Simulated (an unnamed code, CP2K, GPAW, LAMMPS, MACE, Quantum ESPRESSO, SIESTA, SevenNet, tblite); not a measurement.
## Running amorphous 30In2O3-70HfO2 (mol %) (83 atoms) with CP2K

Wanted: CP2K inputs and outputs for amorphous 30In2O3-70HfO2 (mol %) (83 atoms), checked against a plane-wave reference.

Program: CP2K 2026.2. Level of theory: the method is named at each step. Results are calculated unless marked as measured.

## (1) The structure

The cell holds 83 atoms: 14 In, 16 Hf and 53 O. Its edges and angles: a = 10.461 Å, b = 10.461 Å, c = 10.461 Å, α = 90.0°, β = 90.0°, γ = 90.0°. 83 atoms (14 Sc, 16 Zr, 53 O) placed at random at 4.52 g/cm³, melted at 5000 K for 10 ps at fixed volume with the Morse and Coulomb pair potential with partial charges (Pedone, Malavasi, Menziani, Cormack and Segre, J. Phys. Chem. B 110, 11780 (2006)). Quenched from 5000 K to 300 K at 200 K/ps and fixed volume, held 10 ps at zero pressure, then minimised at fixed cell. Then Sc was replaced by In, Zr was replaced by Hf and the cell scaled by 1.022 (the potential has no terms for the new elements, so the cell is a start for a DFT relaxation).

The yardstick, on the same geometry:

```
method                                           : Kohn-Sham DFT, PBE, SSSP efficiency 1.3.0 pseudopotentials, plane waves (Quantum ESPRESSO 7.5); sssp-pbe-1.3.0-efficiency, cutoffs 60/480 Ry, Γ point
r.m.s. force component                           : 0.564 eV/Å
longest force                                    : 2.036 eV/Å
pressure                                         : -7.655 GPa
gap (highest filled to lowest empty level) : 1.572 eV
time                                             : 4.1 min on 4 MPI ranks of Arm Neoverse V1, shared host
CPU time                                         : 16 min
```

## (2) PBE, DZVP-UZH, 600/50 Ry, OT DIIS

Method: Kohn-Sham DFT, PBE, GTH-PBE pseudopotentials, Gaussian and plane waves, DZVP-MOLOPT (UZH set), orbital transformation.

Input file input.inp:

```
&GLOBAL
  PROJECT cell
  RUN_TYPE ENERGY_FORCE
  PRINT_LEVEL LOW
&END GLOBAL
&FORCE_EVAL
  METHOD QS
  STRESS_TENSOR ANALYTICAL
  &DFT
    BASIS_SET_FILE_NAME BASIS_MOLOPT_UZH
    POTENTIAL_FILE_NAME POTENTIAL_UZH
    &MGRID
      CUTOFF 600
      REL_CUTOFF 50
      NGRIDS 5
    &END MGRID
    &QS
      EPS_DEFAULT 1.0E-12
    &END QS
    &SCF
      SCF_GUESS ATOMIC
      EPS_SCF 1.0E-06
      MAX_SCF 30
      &OT
        MINIMIZER DIIS
        PRECONDITIONER FULL_ALL
        ENERGY_GAP 0.001
      &END OT
      &OUTER_SCF
        EPS_SCF 1.0E-06
        MAX_SCF 8
      &END OUTER_SCF
      &PRINT
        &RESTART OFF
        &END RESTART
      &END PRINT
    &END SCF
    &XC
      &XC_FUNCTIONAL PBE
      &END XC_FUNCTIONAL
    &END XC
    &PRINT
      &MULLIKEN ON
      &END MULLIKEN
      &LOWDIN ON
      &END LOWDIN
      &MO_CUBES
        NHOMO 1
        NLUMO 4
        WRITE_CUBE F
      &END MO_CUBES
    &END PRINT
  &END DFT
  &SUBSYS
    &CELL
      A 10.46053 0.00000 0.00000
      B 0.00000 10.46053 0.00000
      C 0.00000 0.00000 10.46053
    &END CELL
    &TOPOLOGY
      COORD_FILE_NAME structure.xyz
      COORD_FILE_FORMAT XYZ
    &END TOPOLOGY
    &KIND In
      BASIS_SET DZVP-MOLOPT-PBE-GTH-q13
      POTENTIAL GTH-PBE-q13
    &END KIND
    &KIND Hf
      BASIS_SET DZVP-MOLOPT-PBE-GTH-q12
      POTENTIAL GTH-PBE-q12
    &END KIND
    &KIND O
      BASIS_SET DZVP-MOLOPT-PBE-GTH-q6
      POTENTIAL GTH-PBE-q6
    &END KIND
  &END SUBSYS
  &PRINT
    &FORCES ON
    &END FORCES
    &STRESS_TENSOR ON
    &END STRESS_TENSOR
  &END PRINT
&END FORCE_EVAL
```

Input file structure.xyz:

```xyz
83

In 5.46155 5.91449 0.17678
In 9.95570 4.83517 4.82157
In 9.01468 0.17333 4.07187
In 8.83130 7.49204 4.28296
In 2.93711 4.53966 3.25186
In 7.51694 4.41811 2.80028
In 2.65007 5.21457 10.27778
In 3.53995 8.78611 0.12772
In 4.12396 7.43702 7.48702
In 0.59771 9.67494 1.75716
In 10.23950 9.86564 9.35004
In 4.99218 1.08319 3.60888
In 10.16314 6.23416 0.43830
In 5.75789 10.35425 8.80222
Hf 3.90900 3.49288 7.61192
Hf 4.54385 2.19043 0.18023
Hf 1.45945 1.81187 4.64448
Hf 7.62876 2.23196 6.09462
Hf 0.52658 6.67361 7.47729
Hf 2.70792 0.32250 7.31170
Hf 7.89582 4.08578 9.31071
Hf 4.94846 7.31819 3.36829
Hf 1.70548 8.24719 4.56309
Hf 7.82437 7.24946 8.05869
Hf 6.16847 5.32587 5.87662
Hf 6.15937 9.58310 5.70810
Hf 7.76360 1.33487 0.94678
Hf 0.41947 2.67193 1.30798
Hf 7.33356 8.53401 1.18978
Hf 0.37428 2.93763 8.00063
O 9.75507 1.71218 5.33257
O 4.14770 5.40224 6.78407
O 5.72683 3.25699 6.43887
O 4.59510 4.08630 9.63687
O 8.70567 2.99652 7.67949
O 9.68446 8.30964 8.04425
O 2.18970 7.81569 6.68208
O 0.28118 4.66791 6.76796
O 9.19397 5.80800 8.93946
O 9.49900 8.18149 0.84908
O 0.62847 1.11614 2.83198
O 9.86606 3.31379 9.95215
O 6.19002 8.51487 7.66077
O 0.79008 0.84416 8.17710
O 3.94833 6.82958 9.51961
O 1.05976 3.77866 3.93713
O 9.18999 5.72578 3.07121
O 3.39674 2.42381 3.83734
O 7.12456 7.52091 3.03617
O 5.36542 7.44476 5.50234
O 6.71964 5.34606 8.00743
O 1.55726 9.44795 10.38019
O 7.91015 4.00806 4.92126
O 2.25152 2.37538 6.56304
O 1.21781 6.55174 9.46772
O 7.17216 4.77774 0.74699
[... 23 atom lines left out ...]
O 2.52151 2.38667 0.83883
O 4.76550 0.07542 0.27438
O 7.97103 10.22559 2.31512
O 5.17179 7.84059 1.30851
```

Command:

```sh
$ OMP_NUM_THREADS=1 mpirun -np 4 cp2k.psmp -i input.inp > output.txt
```

Numbers of over 12 decimals in the logs are rounded to 6 here.

The program printed:

```text
CP2K| version string:                                       CP2K version 2026.2
 CP2K| Input file name                                                 input.inp
 GLOBAL| Basis set file name                                    BASIS_MOLOPT_UZH
 GLOBAL| Potential file name                                       POTENTIAL_UZH
 GLOBAL| Run type                                                   ENERGY_FORCE
 GLOBAL| Total number of message passing processes                             4
 GLOBAL| Number of threads for this process                                    1
 TOTAL NUMBERS AND MAXIMUM NUMBERS
  Total number of            - Atomic kinds:                                   3
                             - Atoms:                                         83
                             - Shell sets:                                    83
                             - Shells:                                       491
                             - Primitive Cartesian functions:                429
                             - Cartesian basis functions:                   1658
                             - Spherical basis functions:                   1455
  Maximum angular momentum of- Orbital basis functions:                        3
                             - Local part of the GTH pseudopotential:          2
                             - Non-local part of the GTH pseudopotential:      4
 SCF PARAMETERS         Density guess:                                    ATOMIC
                        max_scf:                                              30
                        eps_scf:                                        1.00E-06
                        Outer loop SCF in use
                        eps_scf                                         1.00E-06
                        max_scf                                                8
 Extrapolation method: initial_guess
 Number of electrons:                                                        692
[... lines left out ...]
  Step     Update method      Convergence         Total energy    Change
[... lines left out ...]
  Exchange-correlation energy:                               -388.554477
  Total energy:                                             -2430.643063
  outer SCF iter =    1 RMS gradient =   0.76E-04 energy =      -2430.6430632798
  ----------------------------------- OT ---------------------------------------
  Minimizer      : DIIS                : direct inversion
                                         in the iterative subspace
                                         using   7 DIIS vectors
                                         safer DIIS on
  Preconditioner : FULL_ALL            : diagonalization, state selective
  Precond_solver : DEFAULT
  stepsize       :    0.15000000                  energy_gap     :    0.00100000
  eps_taylor     :   0.10000E-15                  max_taylor     :             4
  ----------------------------------- OT ---------------------------------------
  Step     Update method      Convergence         Total energy    Change
[...]
6 OT DIIS     0.15E+00     0.00000218     -2430.6500451265 -5.39E-07
     7 OT DIIS     0.15E+00     0.00000068     -2430.6500452029 -7.64E-08
  *** SCF run converged in     7 steps ***
  Electronic density on regular grids:       -692.0000000136       -0.0000000136
  Core density on regular grids:              691.9999999995       -0.0000000005
  Total charge density on r-space grids:       -0.0000000142
  Total charge density g-space grids:          -0.0000000142
  Overlap energy of the core charge distribution:               6.02775e-08
  Self energy of the core charge distribution:              -4619.635075
  Core Hamiltonian energy:                                   1267.124628
  Hartree energy:                                            1310.410330
  Exchange-correlation energy:                               -388.549929
  Total energy:                                             -2430.650045
  outer SCF iter =    2 RMS gradient =   0.68E-06 energy =      -2430.6500452029
  outer SCF loop converged in   2 iterations or   37 steps
 !-----------------------------------------------------------------------------!
                     Mulliken Population Analysis
 #  Atom  Element  Kind  Atomic population                           Net charge
       1     In       1         11.568056                              1.431944
       2     In       1         11.492152                              1.507848
       3     In       1         11.502794                              1.497206
[...]
# Total charge                            692.000000                 -0.000000
 !-----------------------------------------------------------------------------!
 LOWDIN POPULATION ANALYSIS
 #  Atom  Element  Kind  Atomic population                           Net charge
[...]
82     O        3          5.943474                              0.056526
      83     O        3          5.941655                              0.058345
 # Total charge                            692.000000                 -0.000000
  Eigenvalues of the occupied subspace spin            1
      -2.04363149     -2.03761403     -2.03505736     -2.03080285
      -2.03037857     -2.02936931     -2.02917583     -2.02783376
      -2.02189476     -2.02106552     -2.02050612     -2.01741359
[...]
0.19244062      0.19347479      0.19448347      0.20105786
       0.20731258      0.21235367
 Fermi Energy [eV] :    5.778437
  Using OT eigensolver for additional unoccupied orbitals spin            1
  Lowest Eigenvalues of the unoccupied subspace spin            1
 WARNING : did not converge in ot_eigensolver
 number of iterations          299  exceeded maximum
 current gradient / target gradient   1.0209358827470907E-005  /    1.0000000000000001E-005
       0.26912825      0.30672615      0.32192191      0.32727221
 HOMO - LUMO gap [eV] :    1.544915
 ENERGY| Total FORCE_EVAL ( QS ) energy [hartree]          -2430.650045
 FORCES| Atomic forces [hartree/bohr]
 FORCES|   Atom     x               y               z               |f|
 FORCES|      1  2.35418571E-02 -1.83680256E-03  7.15013847E-04   2.36242275E-02
 FORCES|      2 -2.58547712E-03 -1.59662664E-02  4.09406406E-03   1.66843554E-02
 FORCES|      3  4.45891755E-03  1.41188928E-02  4.40720366E-03   1.54482531E-02
[...]
FORCES|     82 -1.43844325E-02  2.95592706E-03 -3.44364434E-02   3.74368540E-02
 FORCES|     83  6.43012319E-03  5.64583883E-03  1.97775187E-02   2.15492976E-02
 FORCES| Sum     8.91140912E-04 -1.27630478E-03 -5.97612049E-03
 FORCES| Total atomic force                                       6.17552445E-03
 STRESS| Analytical stress tensor [bar]
 STRESS|                        x                   y                   z
 STRESS|      x       -9.84890853410E+04  -1.31407076011E+04   1.90445909264E+04
 STRESS|      y       -1.31407076011E+04  -7.29899583840E+04   5.16296585488E+03
 STRESS|      z        1.90445909264E+04   5.16296585488E+03  -6.62736794188E+04
 STRESS| 1/3 Trace                                            -7.92509077146E+04
```

Banners, paths, timers and routine set-up lines are dropped from the logs unmarked, and long logs keep their key lines alone; longer cuts are marked.

The solver for the empty levels stopped short of its threshold, so the gap is rough.

Against the reference:

| Property | Result |
| --- | --- |
| r.m.s. force component | 0.6706 eV/Å |
| r.m.s. difference of force components | 125.8 meV/Å |
| longest difference of force vectors | 417.4 meV/Å |
| force difference over r.m.s. force | 22.31 % |
| slope of forces against the reference's | 1.182 |
| correlation of force components | 0.9941 |
| gap (highest filled to lowest empty level) | 1.545 eV |
| gap difference | -0.0272 eV |
| pressure | -7.925 GPa |
| pressure difference | -0.2704 GPa |

Length of the force difference by element (eV/Å):

```csv
element,atoms,mean,most
Hf,16,0.078,0.14
In,14,0.099,0.17
O,53,0.25,0.42
```

The surroundings of Hf28, picked at random, nearest first, numbered as they follow in the input and with coordinates relative to it.

```csv
atom,x,y,z,distance (Å),bonds,Mulliken charge (e),Fx,Fy,Fz (eV/Å)
Hf28,0.00,0.00,0.00,0.00,6,1.40,0.37,0.09,-0.60
O80,2.10,-0.29,-0.47,2.17,2,-0.77,0.13,0.23,0.00
O42,-1.01,0.64,-1.82,2.18,3,-0.80,0.43,-0.18,-0.63
O41,0.21,-1.56,1.52,2.19,3,-0.85,0.32,1.18,0.44
O67,0.60,2.11,-0.11,2.19,3,-0.81,-0.48,-1.00,0.56
O72,-2.08,0.14,0.79,2.22,3,-0.83,0.62,-1.07,-1.02
O79,-1.01,-1.88,-0.84,2.29,4,-0.83,-0.20,0.73,0.38
O46,0.64,1.11,2.63,2.92,3,-0.85,0.44,-1.23,-0.23
Hf27,-3.12,-1.34,-0.36,3.41,6,1.42,-0.03,-0.18,0.28
```

Forces lie 22 % from the reference's.

The difference per atom is largest on O (0.25 eV/Å on average, against 0.099 on In).

## (3) PBE, SZV-MOLOPT-SR, 600/50 Ry, OT DIIS

Method: Kohn-Sham DFT, PBE, GTH-PBE pseudopotentials, Gaussian and plane waves, SZV-MOLOPT-SR-GTH, orbital transformation.

Edit input.inp of step 2 so:

```diff
@@ -9,4 +9,4 @@
   &DFT
-    BASIS_SET_FILE_NAME BASIS_MOLOPT_UZH
-    POTENTIAL_FILE_NAME POTENTIAL_UZH
+    BASIS_SET_FILE_NAME BASIS_MOLOPT
+    POTENTIAL_FILE_NAME GTH_POTENTIALS
     &MGRID
@@ -64,3 +64,3 @@
     &KIND In
-      BASIS_SET DZVP-MOLOPT-PBE-GTH-q13
+      BASIS_SET SZV-MOLOPT-SR-GTH-q13
       POTENTIAL GTH-PBE-q13
@@ -68,3 +68,3 @@
     &KIND Hf
-      BASIS_SET DZVP-MOLOPT-PBE-GTH-q12
+      BASIS_SET SZV-MOLOPT-SR-GTH-q12
       POTENTIAL GTH-PBE-q12
@@ -72,3 +72,3 @@
     &KIND O
-      BASIS_SET DZVP-MOLOPT-PBE-GTH-q6
+      BASIS_SET SZV-MOLOPT-SR-GTH-q6
       POTENTIAL GTH-PBE-q6
```

structure.xyz is that of step 2.

Command:

```sh
$ OMP_NUM_THREADS=2 cp2k.psmp -i input.inp > output.txt
```

The program printed:

```text
CP2K| version string:                                       CP2K version 2026.2
 CP2K| Input file name                                                 input.inp
 GLOBAL| Basis set file name                                        BASIS_MOLOPT
 GLOBAL| Potential file name                                      GTH_POTENTIALS
 GLOBAL| Run type                                                   ENERGY_FORCE
 GLOBAL| Total number of message passing processes                             1
 GLOBAL| Number of threads for this process                                    2
 TOTAL NUMBERS AND MAXIMUM NUMBERS
  Total number of            - Atomic kinds:                                   3
                             - Atoms:                                         83
[... lines left out ...]
 Number of electrons:                                                        692
[... lines left out ...]
  Step     Update method    Convergence         Total energy    Change
[... lines left out ...]
  Total energy:                                             -2427.058963
[... lines left out ...]
  Step     Update method    Convergence         Total energy    Change
[... lines left out ...]
  *** SCF run converged in    10 steps ***
[... lines left out ...]
  Total energy:                                             -2427.065548
[... lines left out ...]
  outer SCF loop converged in   2 iterations or   40 steps
[... lines left out ...]
      83     O        3          6.536963                             -0.536963
 # Total charge                            692.000000                 -0.000000
  Eigenvalues of the occupied subspace spin            1
      -1.98388064     -1.97747773     -1.97447223     -1.97268203
      -1.97246348     -1.97115052     -1.96901391     -1.96737118
      -1.96417879     -1.96311690     -1.96222982     -1.96222872
[...]
0.24168461      0.24232615      0.24294343      0.24899703
       0.25510954      0.26118780
 Fermi Energy [eV] :    7.107281
  Using OT eigensolver for additional unoccupied orbitals spin            1
  Lowest Eigenvalues of the unoccupied subspace spin            1
 OT| Eigensolver reached convergence in 71 iterations
       0.30241250      0.33775601      0.35351290      0.35623460
 HOMO - LUMO gap [eV] :    1.121781
 ENERGY| Total FORCE_EVAL ( QS ) energy [hartree]          -2427.065548
 FORCES| Atomic forces [hartree/bohr]
 FORCES|   Atom     x               y               z               |f|
 FORCES|      1  3.48979288E-02 -5.75461710E-03  4.96411689E-03   3.57158720E-02
 FORCES|      2  5.63953728E-03 -2.63134584E-02  8.97476995E-03   2.83680977E-02
 FORCES|      3  7.51424687E-03  2.47694498E-02  1.31283284E-03   2.59174281E-02
[...]
FORCES|     82 -2.00022448E-02 -2.16100646E-03 -4.61079189E-02   5.03060625E-02
 FORCES|     83  1.06299137E-02  8.57929125E-03  2.53752852E-02   2.88184733E-02
 FORCES| Sum     1.60763886E-04 -8.59896352E-04 -5.70710749E-03
 FORCES| Total atomic force                                       5.77376330E-03
 STRESS| Analytical stress tensor [bar]
 STRESS|                        x                   y                   z
 STRESS|      x       -6.43663714206E+04  -1.71350963435E+04   2.13988617601E+04
 STRESS|      y       -1.71350963435E+04  -3.52033516741E+04   5.65624351048E+03
 STRESS|      z        2.13988617601E+04   5.65624351048E+03  -3.30035552121E+04
 STRESS| 1/3 Trace                                            -4.41910927689E+04
```

Numbers from this run, and their distance from the reference:

```yaml
r_m_s_force_component: 0.8967 eV/Å
r_m_s_difference_of_force_components: 385.1 meV/Å
longest_difference_of_force_vectors: 1162 meV/Å
force_difference_over_r_m_s_force: 68.28 %
slope_of_forces_against_the_reference_s: 1.531
correlation_of_force_components: 0.9628
spacing_of_highest_filled_and_lowest_empty_level: 1.122 eV
gap_difference: -0.4503 eV
pressure: -4.419 GPa
pressure_difference: 3.236 GPa
```

This is a coarse setting, run to see what it loses.

Against the first run (22 %), the force difference from the reference is 68 %, with 498 basis functions against 1455; this set comes with other potentials too, so the change isn't the basis's alone.

(Part 1 of 2 ends here.)

[Also dropped from logs without a mark: logging warnings of Python, and SIESTA's first energy breakdown and zero terms.]

[Logs are printed without paths, hosts, clocks, repeated set-up lines and the standing remarks that a program may print on its own settings, such as how far it seeks lower states.]

[Hosts, paths, dates, database ids (printed as entryN), source tags and the programs' standing remarks are cut or masked in the printed files.]
